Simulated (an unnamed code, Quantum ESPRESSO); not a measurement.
# LiH (Fm-3m): functionals and potentials for phonons, part 2 of 3

How much do the vibrations of LiH (Fm-3m) move from one level of theory to another?

Quantum ESPRESSO 7.5; DFT PBE, scalar-relativistic, plane waves, GBRV ultrasoft pseudopotentials.

So far. Step 2 (A first look): A gap of 3.0 eV opens on this mesh, so the crystal is taken as an insulator; the start stands at -1.6 GPa. Step 4 (Self-consistent run for the response): The cell stands at 0.001 GPa, close enough for phonons.

The database entry behind the starting cell differs from later determinations by our own check (the deuteride, about 0.2 % short), so it need not match the best structure at ambient conditions.

**5. Zone-centre response**

At q = 0 one unit cell holds all displacements; symmetry groups them into irreducible representations that are solved one by one. The response to a field gives ε∞ and the Born charges, which polar modes need.

The input, ph.in:

```
phonons
 &inputph
    prefix='x',
    outdir='./tmp',
    fildyn='g.dyn',
    tr2_ph=1.0d-18,
    epsil=.true.,
 /
0.000000000000 0.000000000000 0.000000000000
```

Started as:

```
OMP_NUM_THREADS=1 mpirun -n 2 ph.x -nk 2 -in ph.in > ph.out
```

The program printed:

```text
[banners, grids, parts of the stress and lines that vanish by symmetry left out]
[banner, memory and clock lines left out]
Program PHONON v.7.5

     ./tmp/x.save/

     IMPORTANT: XC functional enforced from input :
     Exchange-correlation= PBE
                           (   1   4   3   4   0   0   0)
     Any further DFT definition will be discarded
     Please, verify this is what you really want

     G-vector sticks info

     Reading collected, re-writing distributed wavefunctions in ./tmp/

     Number and degeneracy of irreps per q-point
       N         xq(1)         xq(2)         xq(3)   N irreps
       1   0.000000000   0.000000000   0.000000000       2
        3   3

     Calculation of q =    0.0000000   0.0000000   0.0000000

     phonons

     bravais-lattice index     =            0
     lattice parameter (alat)  =       5.3544  a.u.
     unit-cell volume          =     108.5439 (a.u.)^3
     number of atoms/cell      =            2
     number of atomic types    =            2
     kinetic-energy cut-off    =      45.0000  Ry
     charge density cut-off    =     270.0000  Ry
     convergence threshold     =      1.0E-18
     beta                      =       0.7000
     number of iterations used =            4
     Exchange-correlation= PBE
                           (   1   4   3   4   0   0   0)

     celldm(1)=    5.35435  celldm(2)=    0.00000  celldm(3)=    0.00000
     celldm(4)=    0.00000  celldm(5)=    0.00000  celldm(6)=    0.00000

     crystal axes: (cart. coord. in units of alat)
               a(1) = ( -0.7071  0.0000  0.7071 )
               a(2) = (  0.0000  0.7071  0.7071 )
               a(3) = ( -0.7071  0.7071  0.0000 )

     reciprocal axes: (cart. coord. in units 2 pi/alat)
               b(1) = ( -0.7071 -0.7071  0.7071 )
               b(2) = (  0.7071  0.7071  0.7071 )
               b(3) = ( -0.7071  0.7071 -0.7071 )

     Atoms inside the unit cell:

     Cartesian axes

     site n.  atom      mass           positions (alat units)
        1  Li      6.9400   tau(    1) = (    0.00000    0.00000    0.00000  )
        2  H       1.0080   tau(    2) = (   -0.70711    0.70711    0.70711  )

     Computing dynamical matrix for
                    q = (   0.0000000   0.0000000   0.0000000 )

     49 Sym.Ops. (with q -> -q+G )

     G cutoff =  196.0730  (   8099 G-vectors)     FFT grid: ( 30, 30, 30)
     G cutoff =  130.7153  (   4477 G-vectors)  smooth grid: ( 24, 24, 24)
     number of k points=    29
                       cart. coord. in units 2pi/alat
        k(    1) = (   0.0000000   0.0000000   0.0000000), wk =   0.0039062
        k(    2) = (  -0.0883883   0.0883883  -0.0883883), wk =   0.0312500
        k(    3) = (  -0.1767767   0.1767767  -0.1767767), wk =   0.0312500
        [... further k-points left out ...]

     PseudoPot. # 1 for Li read from file:
     ./pseudo/Li.upf
     Pseudo is Ultrasoft, Zval =  3.0
     Using radial grid of  751 points,  5 beta functions with:
                l(1) =   0
                l(2) =   0
                l(3) =   0
                l(4) =   1
                l(5) =   1
     Q(r) pseudized with 10 coefficients,  rinner =    1.150   1.150   1.150

     PseudoPot. # 2 for H  read from file:
     ./pseudo/H.upf
     Pseudo is Ultrasoft, Zval =  1.0
     Using radial grid of  615 points,  2 beta functions with:
                l(1) =   0
                l(2) =   0
     Q(r) pseudized with  8 coefficients,  rinner =    0.700

     Mode symmetry, O_h (m-3m)  point group:

     Electric field:
     Dielectric constant
     Born effective charges as d Force / d E

     Atomic displacements:
     There are    2 irreducible representations

     Representation     1      3 modes -  To be done

     Representation     2      3 modes -  To be done

     Alpha used in Ewald sum =   2.8000

     Electric Fields Calculation

      iter #   1   av.it.:   5.4
      thresh= 1.000E-02 alpha_mix =  0.700 |ddv_scf|^2 =  8.196E-08

      iter #   2   av.it.:   8.1
      thresh= 2.863E-05 alpha_mix =  0.700 |ddv_scf|^2 =  7.939E-09

      iter #   3   av.it.:   8.4
      thresh= 8.910E-06 alpha_mix =  0.700 |ddv_scf|^2 =  3.610E-11

      iter #   4   av.it.:   8.6
      thresh= 6.009E-07 alpha_mix =  0.700 |ddv_scf|^2 =  6.408E-14

      iter #   5   av.it.:   8.7
      thresh= 2.531E-08 alpha_mix =  0.700 |ddv_scf|^2 =  9.802E-16

      iter #   6   av.it.:   8.4
      thresh= 3.131E-09 alpha_mix =  0.700 |ddv_scf|^2 =  1.305E-17

      iter #   7   av.it.:   9.1
      thresh= 3.613E-10 alpha_mix =  0.700 |ddv_scf|^2 =  7.048E-21

     End of electric fields calculation

          Dielectric constant in cartesian axis

          (       4.456274942       0.000000000       0.000000000 )
          (       0.000000000       4.456274942      -0.000000000 )
          (       0.000000000      -0.000000000       4.456274942 )

          Effective charges (d Force / dE) in cartesian axis without acoustic sum rule applied (asr)

           atom    1  Li    Mean Z*:        1.01948
      Ex  (        1.01948       -0.00000        0.00000 )
      Ey  (       -0.00000        1.01948        0.00000 )
      Ez  (        0.00000        0.00000        1.01948 )
           atom    2  H     Mean Z*:       -1.02736
      Ex  (       -1.02736       -0.00000       -0.00000 )
      Ey  (       -0.00000       -1.02736        0.00000 )
      Ez  (       -0.00000        0.00000       -1.02736 )

          Effective charges Sum: Mean:       -0.00788
             -0.00788       -0.00000       -0.00000
             -0.00000       -0.00788        0.00000
             -0.00000        0.00000       -0.00788

          Effective charges (d Force / dE) in cartesian axis with asr applied:
           atom    1  Li    Mean Z*:        1.02342
      E*x (        1.02342       -0.00000        0.00000 )
      E*y (        0.00000        1.02342       -0.00000 )
      E*z (        0.00000       -0.00000        1.02342 )
           atom    2  H     Mean Z*:       -1.02342
      E*x (       -1.02342        0.00000       -0.00000 )
      E*y (       -0.00000       -1.02342        0.00000 )
      E*z (       -0.00000        0.00000       -1.02342 )

     Representation #   1 modes #   1   2   3

     Self-consistent Calculation

      iter #   1   av.it.:   4.5
      thresh= 1.000E-02 alpha_mix =  0.700 |ddv_scf|^2 =  8.925E-09

      iter #   2   av.it.:   9.0
      thresh= 9.447E-06 alpha_mix =  0.700 |ddv_scf|^2 =  4.758E-10

      iter #   3   av.it.:   9.2
      thresh= 2.181E-06 alpha_mix =  0.700 |ddv_scf|^2 =  3.889E-12

      iter #   4   av.it.:   9.1
      thresh= 1.972E-07 alpha_mix =  0.700 |ddv_scf|^2 =  1.917E-14

      iter #   5   av.it.:   9.1
      thresh= 1.385E-08 alpha_mix =  0.700 |ddv_scf|^2 =  1.338E-16

      iter #   6   av.it.:   9.2
      thresh= 1.157E-09 alpha_mix =  0.700 |ddv_scf|^2 =  4.283E-18

      iter #   7   av.it.:   9.2
      thresh= 2.070E-10 alpha_mix =  0.700 |ddv_scf|^2 =  1.470E-20

     End of self-consistent calculation

     Convergence has been achieved

     Representation #   2 modes #   4   5   6

     Self-consistent Calculation

      iter #   1   av.it.:   6.1
      thresh= 1.000E-02 alpha_mix =  0.700 |ddv_scf|^2 =  2.979E-07

      iter #   2   av.it.:   9.7
      thresh= 5.458E-05 alpha_mix =  0.700 |ddv_scf|^2 =  1.696E-08

      iter #   3   av.it.:   9.7
      thresh= 1.302E-05 alpha_mix =  0.700 |ddv_scf|^2 =  9.541E-11

      iter #   4   av.it.:   9.1
      thresh= 9.768E-07 alpha_mix =  0.700 |ddv_scf|^2 =  4.385E-13

      iter #   5   av.it.:   9.1
      thresh= 6.622E-08 alpha_mix =  0.700 |ddv_scf|^2 =  3.521E-15

      iter #   6   av.it.:   9.1
      thresh= 5.934E-09 alpha_mix =  0.700 |ddv_scf|^2 =  1.123E-16

      iter #   7   av.it.:   8.8
      thresh= 1.060E-09 alpha_mix =  0.700 |ddv_scf|^2 =  8.744E-20

     End of self-consistent calculation

     Convergence has been achieved

     Number of q in the star =    1
     List of q in the star:
          1   0.000000000   0.000000000   0.000000000

          Dielectric constant in cartesian axis

          (       4.456274942       0.000000000       0.000000000 )
          (       0.000000000       4.456274942      -0.000000000 )
          (       0.000000000      -0.000000000       4.456274942 )

          Effective charges (d Force / dE) in cartesian axis without acoustic sum rule applied (asr)

           atom    1  Li    Mean Z*:        1.01948
      Ex  (        1.01948       -0.00000        0.00000 )
      Ey  (       -0.00000        1.01948        0.00000 )
      Ez  (        0.00000        0.00000        1.01948 )
           atom    2  H     Mean Z*:       -1.02736
      Ex  (       -1.02736       -0.00000       -0.00000 )
      Ey  (       -0.00000       -1.02736        0.00000 )
      Ez  (       -0.00000        0.00000       -1.02736 )

          Effective charges Sum: Mean:       -0.00788
             -0.00788       -0.00000       -0.00000
             -0.00000       -0.00788        0.00000
             -0.00000        0.00000       -0.00788

          Effective charges (d Force / dE) in cartesian axis with asr applied:
           atom    1  Li    Mean Z*:        1.02342
      E*x (        1.02342       -0.00000        0.00000 )
      E*y (        0.00000        1.02342       -0.00000 )
      E*z (        0.00000       -0.00000        1.02342 )
           atom    2  H     Mean Z*:       -1.02342
      E*x (       -1.02342        0.00000       -0.00000 )
      E*y (       -0.00000       -1.02342        0.00000 )
      E*z (       -0.00000        0.00000       -1.02342 )

     Diagonalizing the dynamical matrix

     q = (    0.000000000   0.000000000   0.000000000 )

 **************************************************************************
     freq (    1) =       0.222890 [THz] =       7.434798 [cm-1]
     freq (    2) =       0.222890 [THz] =       7.434798 [cm-1]
     freq (    3) =       0.222890 [THz] =       7.434798 [cm-1]
     freq (    4) =      17.510912 [THz] =     584.101150 [cm-1]
     freq (    5) =      17.510912 [THz] =     584.101150 [cm-1]
     freq (    6) =      17.510912 [THz] =     584.101150 [cm-1]
 **************************************************************************

     Mode symmetry, O_h (m-3m)  point group:

     freq (   1-   3) =          7.4  [cm-1]   --> T_1u G_15  G_4- I
     freq (   4-   6) =        584.1  [cm-1]   --> T_1u G_15  G_4- I
```

Read from the output:

* miss of the charge sum rule: 0.007880 e
* largest acoustic frequency at the zone centre before the sum rule: 7.43 cm⁻¹
* highest optical zone-centre mode (no LO-TO term): 584.1 cm⁻¹
* lowest optical zone-centre mode: 584.1 cm⁻¹
* mean high-frequency dielectric constant: 4.456
* largest Born charge in size (third of the trace): 1.027 e

Born charge (rows field, columns displacement), before the sum rule (e), principal values of the symmetric part by kind of site:

| atom | atoms with these values | low | middle | high | mean |
| --- | --- | --- | --- | --- | --- |
| Li1 | 1 | 1.02 | 1.02 | 1.02 | 1.02 |
| H2 | 1 | -1.03 | -1.03 | -1.03 | -1.03 |

In full for H2:

```
-1.03  0.00  0.00
 0.00 -1.03  0.00
 0.00  0.00 -1.03
```

High-frequency dielectric tensor:

```
4.46 0.00 0.00
0.00 4.46 0.00
0.00 0.00 4.46
```

The acoustic modes at Γ come out as far as 7.4 cm⁻¹ from zero, where they should vanish, a small numerical error; the Born charges miss their sum rule by 0.0079 e, which is good.

**6. Modes with the sum rule**

A rigid shift of the crystal must cost nothing, but grids and finite bases break this; the acoustic sum rule is imposed before the matrix is diagonalised again. With Born charges the intensities follow, and the static dielectric tensor.

The input, dynmat.in:

```
 &input
    fildyn='g.dyn',
    asr='simple',
    fileig='dynmat.eig',
    lperm=.true.,
 /
```

Started as:

```
dynmat.x -in dynmat.in > dynmat.out
```

The program printed:

```text
[banner, memory and clock lines left out]
Program DYNMAT v.7.5

     Reading Dynamical Matrix from file g.dyn
     ...Force constants read
     ...epsilon and Z* read
     A direction for q was not specified:TO-LO splitting will be absent

     Polarizability (A^3 units)
     multiply by 0.464664 for Clausius-Mossotti correction
         4.423921    0.000000    0.000000
         0.000000    4.423921   -0.000000
         0.000000   -0.000000    4.423921

     IR activities are in (D/A)^2/amu units

# mode   [cm-1]    [THz]      IR
    1     -0.00   -0.0000    0.0000
    2     -0.00   -0.0000    0.0000
    3      0.00    0.0000    0.0000
    4    583.97   17.5071   27.4546
    5    583.97   17.5071   27.4546
    6    583.97   17.5071   27.4546

Electronic dielectric permittivity tensor (relative, adimensional)
         4.456275    0.000000    0.000000
         0.000000    4.456275   -0.000000
         0.000000   -0.000000    4.456275

 ... with zone-center polar mode contributions
        15.131392   -0.000000   -0.000000
         0.000000   15.131392    0.000000
        -0.000000    0.000000   15.131392
```

Numbers from this step:

- highest optical zone-centre mode (no LO-TO term): 584.0 cm⁻¹
- lowest optical zone-centre mode: 584.0 cm⁻¹
- mean static dielectric constant: 15.13

Unit eigenvectors of the mass-weighted matrix after the sum rule; no LO-TO term. The modes at Γ (shares of kinetic energy by element, %):

| mode | frequency (cm⁻¹) | symmetry | Li % | H % |
| --- | --- | --- | --- | --- |
| 1 | 0.0 | acoustic | 87 | 13 |
| 2 | 0.0 | acoustic | 87 | 13 |
| 3 | 0.0 | acoustic | 87 | 13 |
| 4 | 584.0 | T1u | 13 | 87 |
| 5 | 584.0 | T1u | 13 | 87 |
| 6 | 584.0 | T1u | 13 | 87 |

Displacements in mode 6 (584.0 cm⁻¹), the largest set to 1:
```
Li1  0.00  0.00 -0.15
H2   0.00  0.00  1.00
```

Degenerate modes summed, no LO-TO term. Infrared lines, with heights relative to the strongest:

| position (cm⁻¹) | lines merged | label | IR intensity, relative |
| --- | --- | --- | --- |
| 584 | 3 | T1u | 100 |

Static dielectric tensor (ions relaxed, fixed cell):

```
15.13  0.00  0.00
 0.00 15.13  0.00
 0.00  0.00 15.13
```

The rule moves no optical mode by more than 0.2 cm⁻¹.

**7. The LO-TO splitting (1 0 0)**

A longitudinal polar mode sets up a macroscopic field that stiffens it; the term hangs on the direction from which q goes to zero.

The input, dynmat.in:

```
 &input
    fildyn='g.dyn',
    asr='simple',
    fileig='dynmat.eig',
    q(1)=1.0,
    q(2)=0.0,
    q(3)=0.0,
 /
```

Started as:

```
dynmat.x -in dynmat.in > dynmat.out
```

The program printed:

```text
[banner, memory and clock lines left out]
Program DYNMAT v.7.5

     Reading Dynamical Matrix from file g.dyn
     ...Force constants read
     ...epsilon and Z* read

     Polarizability (A^3 units)
     multiply by 0.464664 for Clausius-Mossotti correction
         4.423921    0.000000    0.000000
         0.000000    4.423921   -0.000000
         0.000000   -0.000000    4.423921

     IR activities are in (D/A)^2/amu units

# mode   [cm-1]    [THz]      IR
    1     -0.00   -0.0000    0.0000
    2     -0.00   -0.0000    0.0000
    3      0.00    0.0000    0.0000
    4    583.97   17.5071   27.4546
    5    583.97   17.5071   27.4546
    6   1076.09   32.2602   27.4546
```

Read from the output:

```
highest mode moved by the LO-TO term : 1076 cm⁻¹
```

Zone-centre frequencies as printed; negative means imaginary. Modes:

| mode | frequency (cm⁻¹) |
| --- | --- |
| 1 | 0 |
| 2 | 0 |
| 3 | 0 |
| 4 | 584 |
| 5 | 584 |
| 6 | 1076 |

The field moves one mode, from 584 to 1076 cm⁻¹; the others stay.

**8. Relaxation, LDA, PseudoDojo NC**

Each level has its own equilibrium cell, and frequencies belong to that cell.

The potential files change with the level, under the same file names as before.

This step: DFT LDA, scalar-relativistic, plane waves, PseudoDojo norm-conserving pseudopotentials (Quantum ESPRESSO 7.5).

The input, relax.in:

```
 &control
    calculation='vc-relax',
    prefix='x',
    outdir='./tmp',
    pseudo_dir='./pseudo',
    tprnfor=.true.,
    tstress=.true.,
    forc_conv_thr=2.0d-05,
    etot_conv_thr=1.0d-07,
    nstep=40,
 /
 &system
    ibrav=0,
    nat=2,
    ntyp=2,
    ecutwfc=74.0,
    occupations='fixed',
    nbnd=4,
 /
 &electrons
    conv_thr=1.0d-11,
    mixing_beta=0.7,
    electron_maxstep=100,
 /
 &ions
 /
 &cell
    press_conv_thr=0.2,
 /
ATOMIC_SPECIES
 Li      6.9400  Li.upf
 H       1.0080  H.upf
CELL_PARAMETERS angstrom
    -2.003516835    0.000000000    2.003516835
     0.000000000    2.003516835    2.003516835
    -2.003516835    2.003516835    0.000000000
ATOMIC_POSITIONS crystal
 Li     0.000000000   0.000000000   0.000000000
 H      0.500000000   0.500000000   0.500000000
K_POINTS automatic
 8 8 8 0 0 0
```

Started as:

```
OMP_NUM_THREADS=1 mpirun -n 2 pw.x -nk 2 -in relax.in > relax.out
```

The program printed:

```text
[banners, grids, parts of the stress and lines that vanish by symmetry left out]
[banner, memory and clock lines left out]
Program PWSCF v.7.5

[...]
kinetic-energy cutoff     =      74.0000  Ry
     charge density cutoff     =     296.0000  Ry
     scf convergence threshold =      1.0E-11
[...]
energy convergence thresh.=      1.0E-07
     force convergence thresh. =      2.0E-05
     press convergence thresh. =      2.0E-01
     Exchange-correlation= SLA  PW   NOGX NOGC
                           (   1   4   0   0   0   0   0)
[...]
48 Sym. Ops., with inversion, found
[...]
number of k points=    29
[...]
End of self-consistent calculation
[...]
highest occupied, lowest unoccupied level (ev):     0.6344    3.2509
!    total energy              =     -15.44932150 Ry
[...]
convergence has been achieved in   7 iterations
[...]
kinetic-energy cutoff     =      74.0000  Ry
     charge density cutoff     =     296.0000  Ry
     scf convergence threshold =      1.0E-13
[...]
press convergence thresh. =      2.0E-01
     Exchange-correlation= SLA  PW   NOGX NOGC
                           (   1   4   0   0   0   0   0)
[...]
48 Sym. Ops., with inversion, found
[...]
number of k points=    29
[...]
End of self-consistent calculation
[...]
highest occupied, lowest unoccupied level (ev):     1.0411    3.5848
!    total energy              =     -15.45005446 Ry
[...]
convergence has been achieved in   8 iterations
[...]
atom    1 type  1   force =     0.00000000    0.00000000   -0.00000000
     atom    2 type  2   force =    -0.00000000   -0.00000000    0.00000000
     Total force =     0.000000     Total SCF correction =     0.000000
[...]
total   stress  (Ry/bohr**3)                   (kbar)     P=       -0.33
[...]
XML data file, charge density, pseudopotentials, collected wavefunctions
```

The steps of the relaxation:

| step | energy less that of the first step (eV) | largest force (eV/Å) | pressure (GPa) | volume (Å³) |
| --- | --- | --- | --- | --- |
| 1 | 0.0000 | 0.0000 | -2.69 | 16.08 |
| 2 | -0.0034 | 0.0000 | -2.24 | 15.87 |
| 3 | -0.0072 | 0.0000 | -1.52 | 15.54 |
| 4 | -0.0100 | 0.0000 | -0.33 | 15.06 |
| 5 | -0.0101 | 0.0000 | 0.01 | 14.93 |
| 6 | -0.0101 | 0.0000 | 0.00 | 14.94 |
| 7 | -0.0100 | 0.0000 | -0.03 | 14.94 |

| conventional cell, symmetrised | before | after | change |
| --- | --- | --- | --- |
| a (Å) | 4.007 | 3.909 | -2.4 % |
| b (Å) | 4.007 | 3.909 | -2.4 % |
| c (Å) | 4.007 | 3.909 | -2.4 % |
| volume (Å³/atom) | 8.04 | 7.47 | -7.1 % |

Final coordinates:

```
CELL_PARAMETERS angstrom
-1.95467 0.00000 1.95467
0.00000 1.95467 1.95467
-1.95467 1.95467 0.00000
ATOMIC_POSITIONS crystal
Li 0.00000 0.00000 0.00000
H 0.50000 0.50000 0.50000
```

This step gave:

```
volume per atom   : 7.468 Å³
pressure          : -0.033 GPa
gap on the k-mesh : 2.544 eV
```

The volume changes by -7.1 % from the cell with which this run began.

[end of part 2 of 3]

[Host names and launcher messages were left out of these logs when they were recorded.]

[Logs are printed without paths, hosts, clocks, repeated set-up lines and the standing remarks that a program may print on its own settings, such as how far it seeks lower states.]

[Hosts, paths, dates, database ids (printed as entryN), source tags and the programs' standing remarks are cut or masked in the printed files.]
